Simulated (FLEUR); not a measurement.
## Magnetic state of GdAg from several starts

Wanted: the moments of GdAg and the energy of each order that was tried.

Method: PBE with U = 6.7 eV, J = 0.7 eV on Gd f; all-electron FLAPW, Dirac cores, scalar-relativistic bands, in FLEUR MaX-R8.1.

This is a report of a sequence of runs, with most program output left out.

## Step 1: Starting point

It takes space group Pm-3m (No. 221, cubic). The conventional cell has a = 3.653 Å, b = 3.653 Å, c = 3.653 Å, α = 90.00°, β = 90.00°, γ = 90.00°. Nearest to Gd lie 8 Ag at 3.16 Å. Nearest to Ag lie 8 Gd at 3.16 Å. Farther neighbours are not listed.

Coordinates:

```xyz
2
Lattice="3.6530 0.0000 0.0000 0.0000 3.6530 0.0000 0.0000 0.0000 3.6530" Properties=species:S:1:pos:R:3 pbc="T T T"
Gd    1.8265    1.8265    1.8265
Ag    0.0000    0.0000    0.0000
```

## Step 2: Run 1 (ferro +)

The parallel start comes first: it shows whether parallel moments hold. A Hubbard U acts on the open shell, since semilocal functionals spread its electrons too much.

The file n_mmp_mat seeds the f occupations with whole cubic orbitals by Hund's first rule, so that the U acts from the first pass. inpgen writes inp.xml from crystal.txt; cutoffs, mixing, functional, smearing and local orbitals are then set in the file. The k list default-1 (kpts.xml, not shown) is a Γ-centred 6×6×6 mesh; where the ranks do not divide the number of points, some are split in two of half the weight.

inp.xml

```
<?xml version="1.0" encoding="UTF-8" standalone="no"?>
<fleurInput fleurInputVersion="0.39">
   <comment>
      GdAg
   </comment>
   <calculationSetup>
      <cutoffs Kmax="3.6" Gmax="10.8" GmaxXC="10.8" numbands="0"/>
      <scfLoop itmax="130" minDistance="0.0001" maxIterBroyd="15" imix="Anderson" alpha="0.05" precondParam="0.0" spinf="2.0" sdNocoIR="T"/>
      <coreElectrons ctail="T" frcor="F" kcrel="0" coretail_lmax="0"/>
      <xcFunctional name="pbe" relativisticCorrections="F"/>
      <magnetism jspins="2"/>
      <soc l_soc="F" theta="0.0" phi="0.0" spav="F"/>
      <expertModes spex="0" secvar="F"/>
      <geometryOptimization l_f="F" forcealpha="1.0" forcemix="BFGS" epsdisp="0.00001" epsforce="0.00001"/>
      <ldaU l_linMix="F" mixParam="0.05" spinf="1.0"/>
   </calculationSetup>
   <cell>
      <bzIntegration valenceElectrons="35.0" mode="hist" fermiSmearingEnergy="0.00110248">
         <kPointListSelection listName="default-1"/>
         <xi:include xmlns:xi="http://www.w3.org/2001/XInclude" href="kpts.xml"> </xi:include>
      </bzIntegration>
      <xi:include xmlns:xi="http://www.w3.org/2001/XInclude" href="sym.xml"> </xi:include>
      <bulkLattice scale="1.0">
         <bravaisMatrix>
            <row-1>    6.9031695331637994     0.0000000000000000     0.0000000000000000</row-1>
            <row-2>    0.0000000000000000     6.9031695331637994     0.0000000000000000</row-2>
            <row-3>    0.0000000000000000     0.0000000000000000     6.9031695331637994</row-3>
         </bravaisMatrix>
      </bulkLattice>
   </cell>
   <atomSpecies>
      <species name="Gadolinium7.001" element="Gd" atomicNumber="64">
         <mtSphere radius="2.8" gridPoints="925" logIncrement="0.014"/>
         <atomicCutoffs lmax="10" lnonsphr="8"/>
         <electronConfig flipSpins="F">
            <coreConfig>(1s1/2) (2s1/2) (2p1/2) (2p3/2) (3s1/2) (3p1/2) (3p3/2) (4s1/2) (3d3/2) (3d5/2) (4p1/2) (4p3/2) (4d3/2) (4d5/2)</coreConfig>
            <valenceConfig>(5s1/2) (5p1/2) (5p3/2) (6s1/2) (4f5/2) (4f7/2) (5d3/2) (5d5/2)</valenceConfig>
            <stateOccupation state="(4f5/2)" spinUp="2.5005" spinDown="0.4995"/>
            <stateOccupation state="(4f7/2)" spinUp="4.0" spinDown="0.0"/>
            <stateOccupation state="(5d3/2)" spinUp="0.4" spinDown="0.0"/>
            <stateOccupation state="(5d5/2)" spinUp="0.6" spinDown="0.0"/>
         </electronConfig>
         <energyParameters s="6" p="6" d="5" f="4"/>
         <ldaU l="3" U="6.7" J="0.7" l_amf="F"/>
         <lo type="SCLO" l="0" n="5" eDeriv="0"/>
         <lo type="SCLO" l="1" n="5" eDeriv="0"/>
      </species>
      <species name="Silver (Ag)" element="Ag" atomicNumber="47">
         <mtSphere radius="2.8" gridPoints="925" logIncrement="0.014"/>
         <atomicCutoffs lmax="10" lnonsphr="8"/>
         <electronConfig flipSpins="F">
            <coreConfig>(1s1/2) (2s1/2) (2p1/2) (2p3/2) (3s1/2) (3p1/2) (3p3/2) (4s1/2) (3d3/2) (3d5/2)</coreConfig>
            <valenceConfig>(4p1/2) (4p3/2) (5s1/2) (4d3/2) (4d5/2)</valenceConfig>
            <stateOccupation state="(5s1/2)" spinUp="0.500000" spinDown="0.500000"/>
         </electronConfig>
         <energyParameters s="5" p="5" d="4" f="4"/>
         <lo type="SCLO" l="1" n="4" eDeriv="0"/>
      </species>
   </atomSpecies>
   <atomGroups>
      <atomGroup species="Gadolinium7.001">
         <relPos label="                   1">1.000/2.000 1.000/2.000 1.000/2.000</relPos>
         <force calculate="T" relaxXYZ="TTT"/>
      </atomGroup>
      <atomGroup species="Silver (Ag)">
         <relPos label="                   2">.0000000000 .0000000000 .0000000000</relPos>
         <force calculate="T" relaxXYZ="TTT"/>
      </atomGroup>
   </atomGroups>
   <output dos="F" band="F" slice="F">
      <bandDOS minEnergy="-.5*Htr" maxEnergy="0.5*Htr" sigma="0.015" storeEVData="T"/>
      <plotting iplot="0" polar="F">
         <plot TwoD="T" vec1="  1.0  0.0  0.0" vec2="  0.0  1.0  0.0" vec3="  0.0  0.0  1.0" zero="  0.0  0.0  0.0" file="plot"/>
      </plotting>
      <moessbauerParams electricFieldGradient="F" isomerShift="F" coreHyperfine="F" valenceHyperfine="F"/>
   </output>
</fleurInput>
```

crystal.txt

```
GdAg
&input film=F cartesian=F /
3.65300000000  0.00000000000  0.00000000000
0.00000000000  3.65300000000  0.00000000000
0.00000000000  0.00000000000  3.65300000000
1.8897261246
1.0 1.0 1.0

2
64 0.50000000000  0.50000000000  0.50000000000 : 7.001
47 0.00000000000  0.00000000000  0.00000000000

&kpt div1=6 div2=6 div3=6 gamma=T /
```

Run with:

```sh
> OMP_NUM_THREADS=1 inpgen -f crystal.txt > inpgen.log  # inp.xml is then edited as shown
> OMP_NUM_THREADS=1 mpirun -n 4 fleur_MPI > fleur.log
```

Elapsed: 18 s, on 4 MPI ranks of Arm Neoverse V1, shared host; peak memory 0.24 GiB.

This step gave:

```
free energy                                                       : -451651.3703 eV
program's band gap on this mesh (in a metal only a level spacing) : 0.02523 eV
magnetization                                                     : 7.203 μB
final state                                                       : ferromagnetic
largest moment                                                    : 7.123 μB
```

After 24 cycles the largest moment stands at 7.12 μB.

## Step 3: Order 2, typed as antiferro q=(0,1/2,1/2) +-

An opposed order shows whether neighbours prefer unlike signs.

The cell is doubled to 4 atoms to hold this order. The mesh is halved along the doubled vector, so that both cells sample the same points. The k list default-1 (kpts.xml, not shown) is a Γ-centred 6×3×6 mesh.

inp.xml: that of step 2 with these lines changed.

```diff
@@ -17,3 +17,3 @@
    <cell>
-      <bzIntegration valenceElectrons="35.0" mode="hist" fermiSmearingEnergy="0.00110248">
+      <bzIntegration valenceElectrons="70.0" mode="hist" fermiSmearingEnergy="0.00110248">
          <kPointListSelection listName="default-1"/>
@@ -25,4 +25,4 @@
             <row-1>    6.9031695331637994     0.0000000000000000     0.0000000000000000</row-1>
-            <row-2>    0.0000000000000000     6.9031695331637994     0.0000000000000000</row-2>
-            <row-3>    0.0000000000000000     0.0000000000000000     6.9031695331637994</row-3>
+            <row-2>    0.0000000000000000    13.8063390663275989     0.0000000000000000</row-2>
+            <row-3>    0.0000000000000000     6.9031695331637994     6.9031695331637994</row-3>
          </bravaisMatrix>
@@ -47,2 +47,18 @@
       </species>
+      <species name="Gadolinium-7.001" element="Gd" atomicNumber="64">
+         <mtSphere radius="2.8" gridPoints="925" logIncrement="0.014"/>
+         <atomicCutoffs lmax="10" lnonsphr="8"/>
+         <electronConfig flipSpins="F">
+            <coreConfig>(1s1/2) (2s1/2) (2p1/2) (2p3/2) (3s1/2) (3p1/2) (3p3/2) (4s1/2) (3d3/2) (3d5/2) (4p1/2) (4p3/2) (4d3/2) (4d5/2)</coreConfig>
+            <valenceConfig>(5s1/2) (5p1/2) (5p3/2) (6s1/2) (4f5/2) (4f7/2) (5d3/2) (5d5/2)</valenceConfig>
+            <stateOccupation state="(4f5/2)" spinUp="0.4995" spinDown="2.5005"/>
+            <stateOccupation state="(4f7/2)" spinUp="0.0" spinDown="4.0"/>
+            <stateOccupation state="(5d3/2)" spinUp="0.0" spinDown="0.4"/>
+            <stateOccupation state="(5d5/2)" spinUp="0.0" spinDown="0.6"/>
+         </electronConfig>
+         <energyParameters s="6" p="6" d="5" f="4"/>
+         <ldaU l="3" U="6.7" J="0.7" l_amf="F"/>
+         <lo type="SCLO" l="0" n="5" eDeriv="0"/>
+         <lo type="SCLO" l="1" n="5" eDeriv="0"/>
+      </species>
       <species name="Silver (Ag)" element="Ag" atomicNumber="47">
@@ -61,3 +77,7 @@
       <atomGroup species="Gadolinium7.001">
-         <relPos label="                   1">1.000/2.000 1.000/2.000 1.000/2.000</relPos>
+         <relPos label="                   1">1.000/2.000 .0000000000 1.000/2.000</relPos>
+         <force calculate="T" relaxXYZ="TTT"/>
+      </atomGroup>
+      <atomGroup species="Gadolinium-7.001">
+         <relPos label="                   2">1.000/2.000 1.000/2.000 1.000/2.000</relPos>
          <force calculate="T" relaxXYZ="TTT"/>
@@ -65,3 +85,4 @@
       <atomGroup species="Silver (Ag)">
-         <relPos label="                   2">.0000000000 .0000000000 .0000000000</relPos>
+         <relPos label="                   3">.0000000000 .0000000000 .0000000000</relPos>
+         <relPos label="                   4">.0000000000 1.000/2.000 .0000000000</relPos>
          <force calculate="T" relaxXYZ="TTT"/>
```

crystal.txt

```
GdAg
&input film=F cartesian=F /
3.65300000000  0.00000000000  0.00000000000
0.00000000000  7.30600000000  0.00000000000
0.00000000000  3.65300000000  3.65300000000
1.8897261246
1.0 1.0 1.0

4
64 0.50000000000  0.00000000000  0.50000000000 : 7.001
64 0.50000000000  0.50000000000  0.50000000000 : -7.001
47 0.00000000000  0.00000000000  0.00000000000
47 0.00000000000  0.50000000000  0.00000000000

&kpt div1=6 div2=3 div3=6 gamma=T /
```

It took 66 s on 4 MPI ranks; peak memory 0.41 GiB.

Spin moment in the muffin-tin sphere by atom:

```tsv
atom	spin moment in the muffin-tin sphere (μB)
Gd1	7.23
Gd2	-7.23
Ag3	0.00
Ag4	0.00
```

Read from the output:

| Quantity | Value |
| --- | --- |
| free energy | -903302.8064 eV |
| program's band gap on this mesh (in a metal only a level spacing) | 0.002975 eV |
| magnetization | 0 μB |
| final state | antiferromagnetic |

It lies 32.9 meV a seeded atom under the first start, and its largest moment is 7.23 μB against 7.12 μB.

## Step 4: Run 3 (antiferro q=(0,0,1/2) +-)

Reversing part of the moments tests the sign of the couplings between them.

The cell is doubled to 4 atoms to hold this order. The mesh is halved along the doubled vector, so that both cells sample the same points. The k list default-1 (kpts.xml, not shown) is a Γ-centred 6×6×3 mesh.

inp.xml: that of step 3 with these lines changed.

```diff
@@ -25,4 +25,4 @@
             <row-1>    6.9031695331637994     0.0000000000000000     0.0000000000000000</row-1>
-            <row-2>    0.0000000000000000    13.8063390663275989     0.0000000000000000</row-2>
-            <row-3>    0.0000000000000000     6.9031695331637994     6.9031695331637994</row-3>
+            <row-2>    0.0000000000000000     6.9031695331637994     0.0000000000000000</row-2>
+            <row-3>    0.0000000000000000     0.0000000000000000    13.8063390663275989</row-3>
          </bravaisMatrix>
@@ -77,3 +77,3 @@
       <atomGroup species="Gadolinium7.001">
-         <relPos label="                   1">1.000/2.000 .0000000000 1.000/2.000</relPos>
+         <relPos label="                   1">1.000/2.000 1.000/2.000 .0000000000</relPos>
          <force calculate="T" relaxXYZ="TTT"/>
@@ -85,4 +85,4 @@
       <atomGroup species="Silver (Ag)">
-         <relPos label="                   3">.0000000000 .0000000000 .0000000000</relPos>
-         <relPos label="                   4">.0000000000 1.000/2.000 .0000000000</relPos>
+         <relPos label="                   3">.0000000000 .0000000000 -1.000/4.000</relPos>
+         <relPos label="                   4">.0000000000 .0000000000 1.000/4.000</relPos>
          <force calculate="T" relaxXYZ="TTT"/>
```

crystal.txt

```
GdAg
&input film=F cartesian=F /
3.65300000000  0.00000000000  0.00000000000
0.00000000000  3.65300000000  0.00000000000
0.00000000000  0.00000000000  7.30600000000
1.8897261246
1.0 1.0 1.0

4
64 0.50000000000  0.50000000000  0.25000000000 : 7.001
64 0.50000000000  0.50000000000  0.75000000000 : -7.001
47 0.00000000000  0.00000000000  0.00000000000
47 0.00000000000  0.00000000000  0.50000000000

&kpt div1=6 div2=6 div3=3 gamma=T /
```

Wall time 43 s (4 MPI ranks); peak memory 0.33 GiB; 2.8 min of CPU time.

Spin moment in the muffin-tin sphere by atom:

```tsv
atom	spin moment in the muffin-tin sphere (μB)
Gd1	7.19
Gd2	-7.19
Ag3	0.00
Ag4	0.00
```

Read from the output:

| Property | Result |
| --- | --- |
| free energy | -903302.7821 eV |
| magnetization | 0 μB |
| final state | antiferromagnetic |

It lies 20.7 meV a seeded atom under the first start, and its largest moment is 7.19 μB against 7.12 μB.

## Step 5: The states side by side

Free energies are divided by the number of seeded atoms, so that cells of unlike size compare. Wavevectors q in the names are fractions of the primitive cell's reciprocal vectors.

Orders:

```tsv
start	final state	typed order kept	energy over the lowest (meV a seeded atom)	largest sphere moment (μB)	net moment (μB a primitive cell)	mesh matched	CPU time (s)
ferro +	ferromagnetic	yes	32.88	7.123	7.203	yes	73.17
antiferro q=(0,1/2,1/2) +-	antiferromagnetic	yes	0	7.23	0	yes	264
antiferro q=(0,0,1/2) +-	antiferromagnetic	yes	12.17	7.193	0	yes	170.6
```

## Step 6: Spin–orbit coupling, moments along [001]

Spin–orbit coupling ties the spins to the lattice and lets orbital moments form.

A new self-consistent run of the start antiferro q=(0,1/2,1/2) +-, with the moments along z. Here n_mmp_mat seeds f states of whole m by Hund's three rules. The k list default-1 (kpts.xml, not shown) is a Γ-centred 6×3×6 mesh.

inp.xml: that of step 2 with these lines changed.

```diff
@@ -6,3 +6,3 @@
    <calculationSetup>
-      <cutoffs Kmax="3.6" Gmax="10.8" GmaxXC="10.8" numbands="0"/>
+      <cutoffs Kmax="3.6" Gmax="10.8" GmaxXC="10.8" numbands="150"/>
       <scfLoop itmax="130" minDistance="0.0001" maxIterBroyd="15" imix="Anderson" alpha="0.05" precondParam="0.0" spinf="2.0" sdNocoIR="T"/>
@@ -11,3 +11,3 @@
       <magnetism jspins="2"/>
-      <soc l_soc="F" theta="0.0" phi="0.0" spav="F"/>
+      <soc l_soc="T" theta="0.0" phi="0.0" spav="F"/>
       <expertModes spex="0" secvar="F"/>
@@ -17,3 +17,3 @@
    <cell>
-      <bzIntegration valenceElectrons="35.0" mode="hist" fermiSmearingEnergy="0.00110248">
+      <bzIntegration valenceElectrons="70.0" mode="hist" fermiSmearingEnergy="0.00110248">
          <kPointListSelection listName="default-1"/>
@@ -25,4 +25,4 @@
             <row-1>    6.9031695331637994     0.0000000000000000     0.0000000000000000</row-1>
-            <row-2>    0.0000000000000000     6.9031695331637994     0.0000000000000000</row-2>
-            <row-3>    0.0000000000000000     0.0000000000000000     6.9031695331637994</row-3>
+            <row-2>    0.0000000000000000    13.8063390663275989     0.0000000000000000</row-2>
+            <row-3>    0.0000000000000000     6.9031695331637994     6.9031695331637994</row-3>
          </bravaisMatrix>
@@ -47,2 +47,18 @@
       </species>
+      <species name="Gadolinium-7.001" element="Gd" atomicNumber="64">
+         <mtSphere radius="2.8" gridPoints="925" logIncrement="0.014"/>
+         <atomicCutoffs lmax="10" lnonsphr="8"/>
+         <electronConfig flipSpins="F">
+            <coreConfig>(1s1/2) (2s1/2) (2p1/2) (2p3/2) (3s1/2) (3p1/2) (3p3/2) (4s1/2) (3d3/2) (3d5/2) (4p1/2) (4p3/2) (4d3/2) (4d5/2)</coreConfig>
+            <valenceConfig>(5s1/2) (5p1/2) (5p3/2) (6s1/2) (4f5/2) (4f7/2) (5d3/2) (5d5/2)</valenceConfig>
+            <stateOccupation state="(4f5/2)" spinUp="0.4995" spinDown="2.5005"/>
+            <stateOccupation state="(4f7/2)" spinUp="0.0" spinDown="4.0"/>
+            <stateOccupation state="(5d3/2)" spinUp="0.0" spinDown="0.4"/>
+            <stateOccupation state="(5d5/2)" spinUp="0.0" spinDown="0.6"/>
+         </electronConfig>
+         <energyParameters s="6" p="6" d="5" f="4"/>
+         <ldaU l="3" U="6.7" J="0.7" l_amf="F"/>
+         <lo type="SCLO" l="0" n="5" eDeriv="0"/>
+         <lo type="SCLO" l="1" n="5" eDeriv="0"/>
+      </species>
       <species name="Silver (Ag)" element="Ag" atomicNumber="47">
@@ -61,3 +77,7 @@
       <atomGroup species="Gadolinium7.001">
-         <relPos label="                   1">1.000/2.000 1.000/2.000 1.000/2.000</relPos>
+         <relPos label="                   1">1.000/2.000 .0000000000 1.000/2.000</relPos>
+         <force calculate="T" relaxXYZ="TTT"/>
+      </atomGroup>
+      <atomGroup species="Gadolinium-7.001">
+         <relPos label="                   2">1.000/2.000 1.000/2.000 1.000/2.000</relPos>
          <force calculate="T" relaxXYZ="TTT"/>
@@ -65,3 +85,4 @@
       <atomGroup species="Silver (Ag)">
-         <relPos label="                   2">.0000000000 .0000000000 .0000000000</relPos>
+         <relPos label="                   3">.0000000000 .0000000000 .0000000000</relPos>
+         <relPos label="                   4">.0000000000 1.000/2.000 .0000000000</relPos>
          <force calculate="T" relaxXYZ="TTT"/>
```

crystal.txt

```
GdAg
&input film=F cartesian=F /
3.65300000000  0.00000000000  0.00000000000
0.00000000000  7.30600000000  0.00000000000
0.00000000000  3.65300000000  3.65300000000
1.8897261246
1.0 1.0 1.0

4
64 0.50000000000  0.00000000000  0.50000000000 : 7.001
64 0.50000000000  0.50000000000  0.50000000000 : -7.001
47 0.00000000000  0.00000000000  0.00000000000
47 0.00000000000  0.50000000000  0.00000000000

&soc 0.0000000 0.0000000 /
&kpt div1=6 div2=3 div3=6 gamma=T /
```

Run time: 4.4 min. Hardware: 4 MPI ranks; peak memory 0.7 GiB; 18 min of CPU time.

Spin moment in the muffin-tin sphere by atom:

```tsv
atom	spin moment in the muffin-tin sphere (μB)
Gd1	7.22
Gd2	-7.22
Ag3	0.00
Ag4	0.00
```

Read from the output:

```
free energy                                                       : -903303.7330 eV
program's band gap on this mesh (in a metal only a level spacing) : 5.18e-6 eV
magnetization                                                     : 0 μB
final state                                                       : antiferromagnetic
orbital moment along the spin                                     : -0.01476 μB
```

Orbital moment in the sphere, along the spin axis by atom:

```tsv
atom	orbital moment in the sphere, along the spin axis (μB)
Gd1	-0.0148
Gd2	0.0148
Ag3	0.0000
Ag4	0.0000
```

## Step 7: Summary of results

| Property | Result |
| --- | --- |
| lowest state found | antiferromagnetic (typed antiferro q=(0,1/2,1/2) +-) |
| largest site spin moment | 7.23 μB |
| next finished state | antiferromagnetic, 12.2 meV a seeded atom higher |
| orbital moment on the atom of largest spin, along its spin (spin–orbit run) | -0.0148 μB |
| spin plus orbital moment | Gd 7.21 μB |

**Reading.** The lowest state found is antiferromagnetic, reached from the start antiferro q=(0,1/2,1/2) +-, with moments up to 7.23 μB. The next finished state costs 12 meV a seeded atom. The shell is near half filling, where Hund's rules give no orbital moment. This is the lowest of 3 finished starts, no proof of the ground state. The f shell is half filled, so the spin-only picture is fair.

[Logs and program files are shortened in this print: banners, set-up blocks, solver, clock and traceback lines can be left out without a mark of their own.]

[Logs are printed without paths, hosts, clocks, repeated set-up lines and the standing remarks that a program may print on its own settings, such as how far it seeks lower states.]

[Hosts, paths, dates, database ids (printed as entryN), source tags and the programs' standing remarks are cut or masked in the printed files.]

[Where a cell is said to come from a database of computed structures, the database is the Materials Project.]
